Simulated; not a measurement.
**KNiF3: exchange against strain, a fit and a prediction**

How does one exchange coupling of KNiF3 follow strain? One row of the series is withheld as a test of the fit.

Main program and level: unnamed code; PBEsol with U = 6 eV on Ni d; plane-wave spin-polarised DFT, collinear, PAW, exchange couplings from one run's states; PAW set soft_1.

The database entry behind the starting cell differs from later determinations by our own check (about 0.35 % short), so it need not match the best structure at ambient conditions.

**1. The starting structure**

It takes space group Pm-3m (No. 221, cubic). Conventional cell: a = 4.000 Å, b = 4.000 Å, c = 4.000 Å, α = 90.00°, β = 90.00°, γ = 90.00°. Nearest to K lie 12 F at 2.83 Å. Ni has 6 F at 2.00 Å nearest. Nearest to F lie 2 Ni at 2.00 Å and 4 K at 2.83 Å. Farther neighbours and most contacts between anions are not listed.

**2. The reference run**

input.yaml reads:

```yaml
crystal:
  lattice:
    - [8.0, 0.0, 0.0]
    - [4.0, 4.0, 0.0]
    - [4.0, 0.0, 4.0]
  atoms:
    - { symbol: K, position: [0.0, 0.0, 0.0] }
    - { symbol: K, position: [0.5, 0.0, 0.0] }
    - { symbol: Ni, position: [0.75, 0.5, 0.5], spin: 1.7 }
    - { symbol: Ni, position: [0.25, 0.5, 0.5], spin: -1.7 }
    - { symbol: F, position: [0.0, 0.5, 0.0] }
    - { symbol: F, position: [0.5, 0.5, 0.0] }
    - { symbol: F, position: [0.5, 0.5, 0.5] }
    - { symbol: F, position: [0.0, 0.5, 0.5] }
    - { symbol: F, position: [0.0, 0.0, 0.5] }
    - { symbol: F, position: [0.5, 0.0, 0.5] }
magnetization:
  spin_polarized: true
kpoints:
  mp_grid: { grid: [4, 8, 8] }
  band_path:
    path:
      - [0.0, 0.0, 0.0]
      - [0.0, 0.5, 0.0]
      - [0.25, 0.625, 0.25]
      - [0.75, 0.75, 0.375]
      - [0.0, 0.0, 0.0]
      - [0.5, 0.5, 0.5]
      - [0.5, 0.75, 0.25]
    npoints: 11
hamiltonian:
  xc: pbesol
  hubbard:
    sites: [{ species: Ni, l: d, u_eff: 6.0, starting_ns: occupation_matrices }]
    projectors: ortho-atomic
  pseudopotentials: { kind: paw, paw: { folder: soft_1 }, xc_functional: pbe }
scf:
  occupations: { method: fermi_dirac, width: 0.05 }
  lower_state_search: "off"
output:
  write_bands: true
  eigenstates:
    nscf_kmesh: { grid: [4, 8, 8] }
    top_band: c96
    exchange_couplings: { magnetic: [{ species: Ni }] }
checkpoint:
  read: ground.run
```

On the command line:

```
$ dft run input.yaml --threads 4 --pin off --max-ram 8192MiB --backend cpu --events-out ev --progress --plain --runs-dir out
```

Numbers of over 12 decimals in the logs are rounded to 6 here.

Output:

```text
[...]
k-point 0 ↑: bands = [... 44 lower, 3.6630, 3.7767, 3.7767, 3.7767, 9.7028, 9.7028, 10.0562, 13.8159, ... 8 higher]
  k-point 1 ↑: bands = [... 44 lower, 3.7502, 3.7535, 3.7644, 3.7644, 9.6111, 9.7030, 10.3617, 13.9238, ... 8 higher]
  k-point 2 ↑: bands = [... 44 lower, 3.6616, 3.6995, 3.7888, 3.7888, 9.4007, 9.7036, 11.1903, 14.0346, ... 8 higher]
  k-point 18 ↓: bands = [... 44 lower, 3.6621, 3.6621, 3.9982, 3.9982, 9.5016, 9.5016, 12.5107, 12.6121, ... 8 higher]
Occupation matrices written to <dir>
[key lines of the parts left out:]
SCF converged after 11 iterations
Magnetization: 0.0000 μB (48.0000 up, 48.0000 down)
Free energy (F): -19447.833923 eV
Fermi energy:    6.618986 eV
```

Elapsed: 1.8 min, on 4 threads of Intel Xeon Platinum 8488C (Sapphire Rapids), shared host; peak memory 2.1 GiB; 6.8 min of CPU time.

The state is antiferromagnetic, the couplings are taken by the formula for constrained moments, and E = −Σ J_ij e_i·e_j over ordered pairs of unit vectors. The series follows the Ni–Ni pairs at 4.00 Å that are the strongest in this run. The other runs scale the cell and the atoms with it by 1 + ε, without relaxing, and converge the same order anew.

**3. The series**

| strain ε (%) | J (meV) | mean-field temperature (K) | largest moment (μB) | cheapest rotation on the mesh | gap |
| --- | --- | --- | --- | --- | --- |
| -4 | -8.75 | 399 | 1.68 | not negative | open |
| -2 | -7.159 | 326 | 1.70 | not negative | open |
| -1 | -6.483 | 295 | 1.71 | not negative | open |
| 0 | -5.874 | 267 | 1.72 | not negative | open |
| +1 | ? | ? | ? | ? | ? |
| +2 | -4.813 | 218 | 1.74 | not negative | open |
| +4 | -3.968 | 179 | 1.75 | not negative | open |

The cheapest rotation is the lowest energy of a small turn of the moments; a negative one marks a state that is not the lowest by its couplings. Wanted: J at strain ε = +1 %.

**4. The fit**

J is a net of several terms, and no law is assured; as a first guess try a power of the distance, |J| ∝ d^(−n), a straight line of ln|J| against ln(1 + ε): ln|J| = a + b ln(1 + ε), with n = −b.

| x = ln(1 + ε) | y = ln\|J\| | x − x̄ | y − ȳ | fit |
| --- | --- | --- | --- | --- |
| -0.04082 | 2.169 | -0.0388 | 0.381 | 2.172 |
| -0.02020 | 1.968 | -0.0182 | 0.181 | 1.968 |
| -0.01005 | 1.869 | -0.00804 | 0.0814 | 1.867 |
| 0 | 1.771 | 0.00201 | -0.0173 | 1.768 |
| 0.01980 | 1.571 | 0.0218 | -0.216 | 1.572 |
| 0.03922 | 1.378 | 0.0412 | -0.410 | 1.380 |

With x̄ = -0.002009 and ȳ = 1.788, least squares gives b = Σ(x − x̄)(y − ȳ)/Σ(x − x̄)² = -9.892 and a = ȳ − b x̄ = 1.768. At x = 0.009950 the line gives y = 1.669, so J = -5.31 meV.

**5. Summary of results**

| Item | Value |
| --- | --- |
| J predicted by the fit | -5.31 meV |
| J of the withheld run | -5.32 meV |
| mean-field temperature of the withheld run | 241 K |
| largest moment of the withheld run | 1.73 μB |
| its cheapest rotation and gap | not negative, open |

In words: The fit predicts -5.31 meV, and the withheld run gave -5.32 meV: a miss of under 1 %. The line holds the rows used within 1 % of J. The mean exponent is n = 9.9; between neighbouring rows it runs from 9.7 to 10.

**Limits.** Computed site moments are counted inside spheres whose size follows the cell. Atoms were strained with the cell and not relaxed. Temperatures are mean-field values for classical spins, which lie above the model's own transition. Against total energies, these couplings put the other orders at 22 meV («antiferro q=(0,1/2,1/2) +−», self-consistent 22), 45 meV («antiferro q=(0,0,1/2) +−», self-consistent 47) and 70 meV («ferro +», self-consistent 73) a magnetic atom above «antiferro q=(1/2,1/2,1/2) +−» (free energies at a smearing of 0.05 eV; pairs out to 11.3 Å, the last 1 Å of which moves the sums by up to 1.0e-4 meV; q in fractions of the reciprocal vectors of the smallest cell). The cell is a database entry; whether it is the phase that this substance takes at low temperature was not checked, so the results belong to this structure alone. The program's own search for lower states was off in the run that this rests on.

[Logs and program files are shortened in this print: banners, set-up blocks, solver, clock and traceback lines can be left out without a mark of their own.]

[Logs are printed without paths, hosts, clocks, repeated set-up lines and the standing remarks that a program may print on its own settings, such as how far it seeks lower states.]

[Hosts, paths, dates, database ids (printed as entryN), source tags and the programs' standing remarks are cut or masked in the printed files.]

[Where a cell is said to come from a database of computed structures, the database is the Materials Project.]
